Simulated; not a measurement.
# Lattice dynamics of KF (Pm-3m), part 2 of 3

Task: relax KF (Pm-3m), then find its harmonic phonons.

DFT LDA, scalar-relativistic, plane waves, PAW; PAW set soft_1.

So far. Step 4 (Relaxing to small forces for the phonons): The forces vanish by symmetry and the pressure is 0.000 GPa, within the tolerances set. The cell now holds 14.65 Å³/atom. The relaxed cell has a = 3.083 Å (conventional setting).

### Step 5. Zone-centre response

The zone centre comes first: it holds the modes that light can see, as far as symmetry allows. The response to a homogeneous field gives the Born charges and the dielectric tensor.

input.yaml reads:

```yaml
crystal:
  lattice:
    - [3.0831865733, 0.0, 0.0]
    - [0.0, 3.0831865733, 0.0]
    - [0.0, 0.0, 3.0831865733]
  atoms:
    - { symbol: K, position: [0.0, 0.0, 0.0] }
    - { symbol: F, position: [0.5, 0.5, 0.5] }
kpoints:
  mp_grid: { grid: [8, 8, 8] }
hamiltonian:
  xc: lda
  pseudopotentials: { kind: paw, paw: { folder: soft_1 }, xc_functional: pbe }
scf:
  occupations: { method: fixed }
output:
  eigenvalues: true
phonons:
  method: dfpt
  dielectric: true
  rigid_motions: translations
```

Launch:

```bash
> dft run input.yaml --threads 4 --pin off --max-ram 10240MiB --backend cpu --events-out ev --progress --plain --runs-dir out
```

Numbers of over 12 decimals in the logs are rounded to 6 here.

Output:

```text
[...]
Crystal: 2 atoms, lattice volume = 29.309 Å³
Basis set: ecut = 420 eV, 587 PW (Γ), exchange–correlation on 48×48×48 points (8 copies of the dense FFT grid, shifted against one another)
Bands: 12, of which v1, the nominal top of the filled ones, is band 8 counted from 1 (7 counted from 0)
Symmetry: 48 space group operations
k-points: 75 of 512 (irreducible under 8 space group operations, time reversal used)
[...]
SCF iter   1: F=—  HF=-2296.076210 eV  |F-HF|=—  |Δ(HF+E_count)|=         —  Δρ=2.35e-1  dr2=1.38e1  ethr=3.10e-3  ⟨swp⟩=4.7  Hψ=5116  notcnv=0  defer=57
[...]
SCF iter  10: F=-2292.679552 eV  HF=-2292.679552 eV  |F-HF|=2.27e-12  |Δ(HF+E_count)|=  4.48e-10  Δρ=8.16e-8  dr2=1.86e-12  ethr=1.00e-12  ⟨swp⟩=6.9  Hψ=4939  notcnv=0
SCF 1 converged in 10 iterations: F = -2292.679552 eV  dr2 = 1.86e-12
[...]
DFPT response loops at Γ: preconditioner auto → none (the input reference at scf.mixing.eps_inf says where Resta's filter doesn't serve); β = 0.50; Broyden in place of MSR1
SCF converged after 10 iterations
Free energy (F): -2292.679552 eV
[...]
Internal energy: -2292.679552 eV  (E = F + TS)
E sigma→0 (E₀):  -2292.679552 eV
Fermi energy:    3.632211 eV
[...]
--- Band table (eV; the first three rows and the last of 75) ---
  k-point 0: bands = [... 4 lower, -5.5549, 3.6307, 3.6307, 3.6307, 10.8527, 11.8911, 11.8911, 18.3350]
  k-point 1: bands = [... 4 lower, -5.5261, 3.3642, 3.5995, 3.5995, 11.3271, 12.0338, 12.3665, 18.0513]
  k-point 2: bands = [... 4 lower, -5.4555, 2.7935, 3.5214, 3.5214, 12.3997, 12.4164, 13.6533, 17.4697]
  k-point 74: bands = [... 4 lower, -6.4246, 2.2118, 2.2118, 2.2118, 14.7229, 14.7229, 14.7229, 20.2489]
--- Phonons (Γ-DFPT): 2 representative perturbations + reference, on 75 of 512 k-points (Σ response iterations 6) ---
  k mesh reduced under 8 symmetry operations, with k and −k counted as one. Each operation leaves every solved perturbation unchanged. A smaller set is not considered because the run solves the response to a homogeneous field
  ASR residual: 5.947e-5 → 0.000e0 eV/Å²; symmetrization residual: 2.299e-7 eV/Å²
  ASR residual per site (eV/Å²): 6.88e-6 5.95e-5
  Γ frequencies (cm⁻¹): 0.00 0.00 0.00 180.81 180.81 180.81
  ε∞ (high-frequency dielectric tensor):
        2.312045    -0.000000     0.000000
        0.000000     2.312045     0.000000
       -0.000000     0.000000     2.312045
  ε⁰ (static dielectric tensor: ions relaxed, cell fixed):
        8.024684     0.000000     0.000000
        0.000000     8.024684    -0.000000
        0.000000    -0.000000     8.024684
  ε⁰ − ε∞ (ionic part):
        5.712640     0.000000     0.000000
        0.000000     5.712640    -0.000000
        0.000000    -0.000000     5.712640
  softest optical mode at Γ: 180.81 cm⁻¹; the repairs (sum rule, projections) moved no ω² at Γ by more than (0.93 cm⁻¹)²
  Born effective charges Z* (e; rows j = field, columns β = displacement):
    site 0:
         1.19256    0.00000    0.00000
         0.00000    1.19256    0.00000
         0.00000    0.00000    1.19256
    site 1:
        -1.19256   -0.00000   -0.00000
        -0.00000   -1.19256    0.00000
         0.00000    0.00000   -1.19256
  Z* charge neutrality: 1.901e-7 e pre-enforcement
  k-mesh period / interband length: 24.7 Å / 0.88 Å = 27.94 at k = (0.0000, 0.0000, 0.0000), direct gap 7.222 eV — 14 or more, which is no proof of convergence
  optical modes at Γ without the LO–TO term, one row a degenerate level:
      ω (cm⁻¹)  modes    IR ((D/Å)²/amu)
        180.81      3             7.6988
  optical modes at Γ + LO–TO along q̂ = [1.0000, 0.0000, 0.0000]:
      ω (cm⁻¹)  modes    IR ((D/Å)²/amu)
        180.81      2             5.1325
        336.84      1             2.5663
  optical modes at Γ + LO–TO along q̂ = [0.0000, 1.0000, 0.0000]:
      ω (cm⁻¹)  modes    IR ((D/Å)²/amu)
        180.81      2             5.1325
        336.84      1             2.5663
  optical modes at Γ + LO–TO along q̂ = [0.0000, 0.0000, 1.0000]:
      ω (cm⁻¹)  modes    IR ((D/Å)²/amu)
        180.81      2             5.1325
        336.84      1             2.5663
```

The job ended after 2.4 s (4 threads of Arm Neoverse V2, shared host; peak memory 0.43 GiB).

Numbers from this step:

- sum-rule residual before enforcement: 5.95e-5 eV/Å²
- miss of the charge sum rule: 1.90e-7 e
- point group: m-3m
- highest optical mode at the zone centre (no LO-TO term): 180.8 cm⁻¹
- lowest optical zone-centre mode: 180.8 cm⁻¹
- mean high-frequency dielectric constant: 2.312
- largest Born charge (third of the trace): 1.193 e
- mean static dielectric constant: 8.025
- top of the zone-centre spectrum with the field: 336.8 cm⁻¹

Without the LO-TO term. Patterns of degenerate modes are one choice out of their space. Modes at Γ, with each element's share of the kinetic energy:

```csv
mode,frequency (cm⁻¹),symmetry,K %,F %
1,0.0,acoustic,67,33
2,0.0,acoustic,67,33
3,0.0,acoustic,67,33
4,180.8,T1u,33,67
5,180.8,T1u,33,67
6,180.8,T1u,33,67
```

Displacements in mode 5 (180.8 cm⁻¹), the largest set to 1:
```
K1   0.00  0.19 -0.49
F2   0.00 -0.40  1.00
```

Optical modes at the zone centre, without and with the macroscopic field of the longitudinal modes; each column is sorted by frequency, so a row need not hold one and the same mode. Modes with and without the field, by row:

```csv
rank among optical modes,no field (cm⁻¹),"q along (1, 0, 0) (cm⁻¹)"
1,180.8,180.8
2,180.8,180.8
3,180.8,336.8
```

Born charge (rows field, columns displacement) (e), principal values of the symmetric part by kind of site:

| atom | atoms with these values | low | middle | high | mean |
| --- | --- | --- | --- | --- | --- |
| K1 | 1 | 1.19 | 1.19 | 1.19 | 1.19 |
| F2 | 1 | -1.19 | -1.19 | -1.19 | -1.19 |

In full for F2:

```
-1.19  0.00  0.00
 0.00 -1.19  0.00
 0.00  0.00 -1.19
```

High-frequency dielectric tensor:

```
2.31 0.00 0.00
0.00 2.31 0.00
0.00 0.00 2.31
```

Static dielectric tensor (ions relaxed, fixed cell):

```
8.02 0.00 0.00
0.00 8.02 0.00
0.00 0.00 8.02
```

Transverse modes. Lines of the infrared spectrum (strongest = 100):

```
position (cm⁻¹)  label  relative intensity
            181    T1u                 100
```

Before it was imposed, the acoustic sum rule was missed by 5.9e-5 eV/Å² and the charge sum rule by 1.9e-7 e. Small misses are needed for a sound result but don't prove that mesh and cutoff are converged. The lowest optical mode is real, 181 cm⁻¹.

### Step 6. Response at finite wavevector

Stability and thermal properties need the whole zone. Linear response on a 4×4×4 q mesh gives force constants as far as a supercell of that size would, and the tensors from the zone-centre run are typed in so that the long-range dipole term is interpolated apart.

input.yaml, the sections that differ from step 5:

```yaml
phonons:
  method: dfpt
  qmesh: [4, 4, 4]
  temperatures: { t_max: 1000, t_step: 50 }
  qpath:
    path:
      - [[0.0, 0.0, 0.0], [0.0, 0.5, 0.0], [0.5, 0.5, 0.0], [0.0, 0.0, 0.0], [0.5, 0.5, 0.5], [0.0, 0.5, 0.0]]
      - [[0.5, 0.5, 0.5], [0.5, 0.5, 0.0]]
    npoints: 10
  non_analytic_term:
    high_frequency_dielectric_tensor: [[2.312, 0.0, 0.0], [0.0, 2.312, 0.0], [0.0, 0.0, 2.312]]
    born_effective_charges:
      - { species: K, tensor: [[1.1926, 0.0, 0.0], [0.0, 1.1926, 0.0], [0.0, 0.0, 1.1926]] }
      - { species: F, tensor: [[-1.1926, 0.0, 0.0], [0.0, -1.1926, 0.0], [0.0, 0.0, -1.1926]] }
    source: "zone-centre run at this cell"
# crystal, kpoints, hamiltonian, scf, output: as in step 5
```

Output:

```text
[...]
Crystal: 2 atoms, lattice volume = 29.309 Å³
Basis set: ecut = 420 eV, 587 PW (Γ), exchange–correlation on 48×48×48 points (8 copies of the dense FFT grid, shifted against one another)
Bands: 12, of which v1, the nominal top of the filled ones, is band 8 counted from 1 (7 counted from 0)
Symmetry: 48 space group operations
k-points: 35 of 512
[...]
SCF iter   1: F=—  HF=-2296.076326 eV  |F-HF|=—  |Δ(HF+E_count)|=         —  Δρ=2.35e-1  dr2=1.37e1  ethr=3.10e-3  ⟨swp⟩=4.7  Hψ=2395  notcnv=0  defer=26
[...]
SCF iter  10: F=-2292.679552 eV  HF=-2292.679552 eV  |F-HF|=1.82e-12  |Δ(HF+E_count)|=  4.76e-10  Δρ=8.76e-8  dr2=2.12e-12  ethr=1.00e-12  ⟨swp⟩=5.0  Hψ=2473  notcnv=0
SCF 1 converged in 10 iterations: F = -2292.679552 eV  dr2 = 2.12e-12
[...]
NSCF: frozen V_eff on 35 k-points
[...]
DFPT response loops at q = (0, 0, 0) (fractional): preconditioner auto → none (the input reference at scf.mixing.eps_inf says where Resta's filter doesn't serve); β = 0.50; Broyden in place of MSR1
[...]
SCF converged after 10 iterations
Free energy (F): -2292.679552 eV
[...]
Internal energy: -2292.679552 eV  (E = F + TS)
E sigma→0 (E₀):  -2292.679552 eV
Fermi energy:    3.632211 eV
[...]
--- Band table (eV; the first three rows and the last of 35) ---
  k-point 0: bands = [... 4 lower, -5.5549, 3.6307, 3.6307, 3.6307, 10.8527, 11.8911, 11.8911, 18.3350]
  k-point 1: bands = [... 4 lower, -5.5261, 3.3642, 3.5995, 3.5995, 11.3271, 12.0338, 12.3665, 18.0513]
  k-point 2: bands = [... 4 lower, -5.4555, 2.7935, 3.5214, 3.5214, 12.3997, 12.4164, 13.6533, 17.4697]
  k-point 34: bands = [... 4 lower, -6.4246, 2.2118, 2.2118, 2.2118, 14.7229, 14.7229, 14.7229, 20.2489]
--- Phonons (Γ-DFPT): 2 representative perturbations + reference (Σ response iterations 6) ---
  ASR residual: 6.587e-5 → 0.000e0 eV/Å²; symmetrization residual: 2.918e-7 eV/Å²
  ASR residual per site (eV/Å²): 7.42e-6 6.59e-5
  Γ frequencies (cm⁻¹): 0.00 0.00 0.00 180.81 180.81 180.81
--- Phonons (arbitrary-q DFPT): 10 irreducible q on the 4×4×4 mesh ---
  q = [0.0000, 0.0000, 0.0000] (star 1, of the zone-centre solve; hermiticity 3.80e-7, symmetrization 5.11e-13): -0.00 -0.00 0.00 180.81 180.81 180.81
  q = [0.0000, 0.0000, 0.2500] (star 6, 4 solved perturbations in 640 linear systems a pass and spin channel, the states on 200 of 512 k-point pairs; hermiticity 1.14e-7, symmetrization 1.35e-13): 56.95 56.95 151.42 170.14 170.14 324.30
[...]
q = [0.0000, 0.2500, -0.5000] (star 12, 6 solved perturbations on 200 of 512 k-point pairs; hermiticity 2.88e-7, symmetrization 1.33e-14): 78.02 147.07 150.75 193.72 214.53 261.05
[...]
sum rule: each row above includes the acoustic sum rule's correction from the zone centre's row sums; it moved no ω² by more than (0.97 cm⁻¹)²
  mesh force constants: q→R imaginary residual 7.49e-19; ASR residual 6.587e-5 → 0.000e0 eV/Å²; symmetrization residual 3.109e-15 eV/Å²
  interpolated dispersion: 63 rows × 6 modes
  density of states and harmonic sums: on the 20×20×20 q-mesh, interpolated from the force constants of a 4×4×4 supercell (with the dipole–dipole term of supplied tensors)
  largest difference from the sums on the solved wave vectors: F 7.80e-3 eV, S 1.18e-5 and C_V 3.99e-6 eV/K
  zero-point energy: 0.065312 eV/cell   skipped modes (ω ≤ 0): 3   left out of the sums: 6.25e-5 of the cell's modes: C_V's classical limit lies that fraction below 3 k_B per atom; for a crystal, a wire or a layer, F and S can be off by more, and a phonons.interpolated_qmesh denser along its periods is the remedy for the sampling
```

Elapsed: 32 s, on 4 threads; peak memory 0.63 GiB; 2.1 min of CPU time.

This step gave:

```yaml
sum_rule_residual_before_enforcement: 6.59e-5 eV/Å²
lowest_frequency_on_the_path: 0 cm⁻¹
highest_frequency_on_the_path_or_at_a_solved_wavevector: 336.9 cm⁻¹
mean_frequency: 175.6 cm⁻¹
debye_temperature_second_moment: 344 K
logarithmic_mean_frequency: 164.2 cm⁻¹
lowest_mode_on_the_q_mesh_acoustic_modes_at_gamma_apart: 56.95 cm⁻¹
zero_point_energy_per_atom: 32.66 meV
heat_capacity_at_300_k: 23.39 J/(mol atoms K)
vibrational_entropy_at_300_k: 31.69 J/(mol atoms K)
```

Frequencies (cm⁻¹) solved at each irreducible wavevector; negative means imaginary. Frequencies by wavevector, by row:

```
q in reciprocal lattice units  star  mode 1  mode 2  mode 3  mode 4  mode 5  mode 6
                        0 0 0     1       0       0       0   180.8   180.8   180.8
                     0 0 0.25     6      57      57   151.4   170.1   170.1   324.3
                     0 0 -0.5     3      87      87   155.4   155.4   234.5   295.3
                  0 0.25 0.25    12    66.1   131.4   159.9   164.3   207.6   281.9
                  0 0.25 -0.5    12      78   147.1   150.8   193.7   214.5   261.1
                  0 -0.5 -0.5     3    67.9   138.2   182.8   182.8   231.1   231.1
               0.25 0.25 0.25     8   134.2   134.2   164.1     202     202     250
               0.25 0.25 -0.5    12   136.6   147.4   188.4   196.3   201.7     244
               0.25 -0.5 -0.5     6   133.2   178.3   178.3   193.6     230     230
               -0.5 -0.5 -0.5     1   172.5   172.5   172.5   229.8   229.8   229.8
```

Interpolated from a 4×4×4 q mesh, with the LO-TO term (at Γ the limit along the path; where Γ stands inside the path, tables give the limit on arrival). Phonon branches along the path, in cm⁻¹:

```
    point  branch 1  branch 2  branch 3  branch 4  branch 5  branch 6
        Γ         0         0         0       181       181       337
  halfway        57        57       151       170       170       324
        X        87        87       155       155       234       295
  halfway        78       147       151       194       214       261
        M        68       138       183       183       231       231
  halfway        66       131       160       164       208       282
        Γ         0         0         0       181       181       337
  halfway       134       134       164       202       202       250
        R       172       172       172       230       230       230
  halfway       137       147       188       196       202       244
        X        87        87       155       155       234       295
jump to R       172       172       172       230       230       230
  halfway       133       178       178       194       230       230
        M        68       138       183       183       231       231
```

The phonon branches as a text plot (rows in cm⁻¹):

```
    330 |****                   ****
    316 |    **                *    *
    302 |      **             *      **                  *
    288 |        **          *                         **
    274 |          *                   *              *
    260 |                  **                        *
    246 |           **    *             *           *
    232 |      ****   ****               **  *******   **********
    218 |          ***    ***              **    **   *    *
    204 |     *              **         ***        ***      *
    190 |          ********    **   ****           ***       *  *
    175 |*****    *  ** ** **  *****     **********  **   ******
    161 |    *****  *     *  **         *  **    ***   *** *  *
    147 |   *     ****   ****          * **        **       *  **
    133 |          *  ***    **         *           **       *
    119 |         *                  ***             **
    105 |                     **                      **      *
     91 |  *   ***             *    ***                ***     *
     77 |     *   ****   ****   *                               *
     63 | * **        ***    ** *   *
     49 |                      *   *
     35 |* *                    ** *
     21 | *                      *
      7 |*                        *
         Γ      X      M          Γ            R        X|R     M
```

Tetrahedra on a 20×20×20 mesh, mean over bins of 5 cm-1. Interpolated from a 4×4×4 q mesh. Table of phonon density of states by wavenumber; read off at these points:

| wavenumber (cm⁻¹) | phonon density of states (1/cm⁻¹/cell) |
| --- | --- |
| 2 | 1.0e-5 |
| 18 | 2.6e-4 |
| 32 | 0.00116 |
| 52 | 0.00377 |
| 68 | 0.00906 |
| 82 | 0.0239 |
| 98 | 0.0175 |
| 112 | 0.0158 |
| 132 | 0.0161 |
| 148 | 0.0291 |
| 162 | 0.0463 |
| 178 | 0.0635 |
| 192 | 0.0538 |
| 208 | 0.0311 |
| 212 | 0.0336 |
| 228 | 0.0362 |
| 242 | 0.0132 |
| 258 | 0.01 |
| 272 | 0.00899 |
| 288 | 0.00851 |
| 308 | 0.00522 |
| 322 | 0.00332 |
| 338 | 1.1e-4 |

The partial phonon density of states has structure finer than the step of the table below, so its rows give means over 10 cm⁻¹, whole bins alone (the curve runs from -10 to 356 cm⁻¹). Peaks (cm⁻¹: height): F 183.6: 0.0278, 229.7: 0.0345; K 77.6: 0.0225, 107.5: 0.0200, 126.0: 0.0180, 137.5: 0.0181, 179.0: 0.0367.

Phonopy on the run's constants, 19x19x19 mesh, Gaussian sigma 2.6 cm-1. Interpolated from a 4×4×4 q mesh. Table of partial phonon density of states by wavenumber; means over each step; values in 1/cm⁻¹/cell:

| wavenumber (cm⁻¹) | F | K |
| --- | --- | --- |
| 0 | 1.4e-5 | 2.8e-5 |
| 10 | 5.5e-5 | 1.1e-4 |
| 20 | 1.0e-4 | 2.2e-4 |
| 30 | 3.0e-4 | 6.7e-4 |
| 40 | 6.8e-4 | 0.00160 |
| 50 | 9.3e-4 | 0.00250 |
| 60 | 0.00129 | 0.00431 |
| 70 | 0.00214 | 0.0130 |
| 80 | 0.00217 | 0.0205 |
| 90 | 0.00166 | 0.0194 |
| 100 | 0.00180 | 0.0138 |
| 110 | 0.00175 | 0.0160 |
| 120 | 0.00129 | 0.0129 |
| 130 | 0.00205 | 0.0144 |
| 140 | 0.00555 | 0.0156 |
| 150 | 0.0151 | 0.0158 |
| 160 | 0.0254 | 0.0214 |
| 170 | 0.0265 | 0.0247 |
| 180 | 0.0270 | 0.0338 |
| 190 | 0.0243 | 0.0252 |
| 200 | 0.0198 | 0.0120 |
| 210 | 0.0194 | 0.0105 |
| 220 | 0.0213 | 0.00786 |
| 230 | 0.0293 | 0.00361 |
| 240 | 0.0151 | 6.3e-4 |
| 250 | 0.0104 | 6.0e-4 |
| 260 | 0.00901 | 8.4e-4 |
| 270 | 0.00800 | 0.00101 |
| 280 | 0.00743 | 0.00118 |
| 290 | 0.00694 | 0.00133 |
| 300 | 0.00524 | 0.00139 |
| 310 | 0.00367 | 0.00128 |
| 320 | 0.00260 | 0.00106 |
| 330 | 0.00150 | 6.8e-4 |
| 340 | 1.9e-4 | 8.9e-5 |
| 350 | 0 | 0 |

Second derivatives of the energy by pair, one row for each kind of neighbour of each atom listed. Each entry sums the pair over the periodic images of the supercell that the q mesh stands for, and in a polar crystal it holds the long-range dipole part too. Force constants by pair, by row:

```
atom  neighbour  distance (Å)  third of the trace (eV/Å²)  along the pair's line (eV/Å²)
  K1     itself             0                       3.538                              –
  K1          F          2.67                     -0.3228                        -0.3512
  K1          K         3.083                     -0.1346                          -1.13
  K1          K          4.36                      -0.019                        -0.2372
  K1          F         5.113                      0.0173                         0.1528
  K1          K          5.34                     -0.0273                        -0.1355
  K1          K         6.166                     -0.0298                        -0.1842
  K1          F          6.72                      0.0191                          0.062
  K1          K         6.894                     -0.0191                        -0.0698
  F2     itself             0                       3.039                              –
  F2          K          2.67                     -0.3228                        -0.3512
  F2          F         3.083                     -0.0588                        -0.6562
  F2          F          4.36                     -0.0022                        -0.1867
  F2          K         5.113                      0.0173                         0.1528
  F2          F          5.34                     -0.0501                        -0.1902
  F2          F         6.166                     -0.0235                        -0.1657
  F2          K          6.72                      0.0191                          0.062
  F2          F         6.894                     -0.0162                        -0.0653
```

Harmonic thermodynamic functions per atom, from the density of states. Interpolated from a 4×4×4 q mesh. Thermodynamic functions, by row:

```csv
T (K),F_vib (meV/atom),S (J/mol-atom/K),C_V (J/mol-atom/K)
0,32.66,0,0
50,32.33,2.338,5.74
100,29.34,9.485,15.09
200,12.37,22.52,21.66
300,-15.99,31.69,23.39
400,-52.53,38.52,24.05
500,-95.36,43.93,24.36
600,-143.3,48.39,24.54
700,-195.4,52.18,24.64
800,-251.2,55.47,24.71
900,-310.3,58.39,24.76
1000,-372.2,61,24.8
```

Harmonic mean-square displacement, third of the trace. Interpolated from a 4×4×4 q mesh. Mean square displacements, by row:

```
T (K)  K1 U_eq (Å²)  F2 U_eq (Å²)
    0       0.00341        0.0048
  100       0.00568       0.00634
  300       0.01451        0.0141
  600        0.0285       0.02715
```

Symmetry leaves 10 wavevectors to solve. The lowest mode among them, the acoustic zeros apart, lies at q = (0, 0, 0.25) and is real, 57.0 cm⁻¹.

(Continued in part 3 of 3.)

[Logs are printed without paths, hosts, clocks, repeated set-up lines and the standing remarks that a program may print on its own settings, such as how far it seeks lower states.]

[Hosts, paths, dates, database ids (printed as entryN), source tags and the programs' standing remarks are cut or masked in the printed files.]
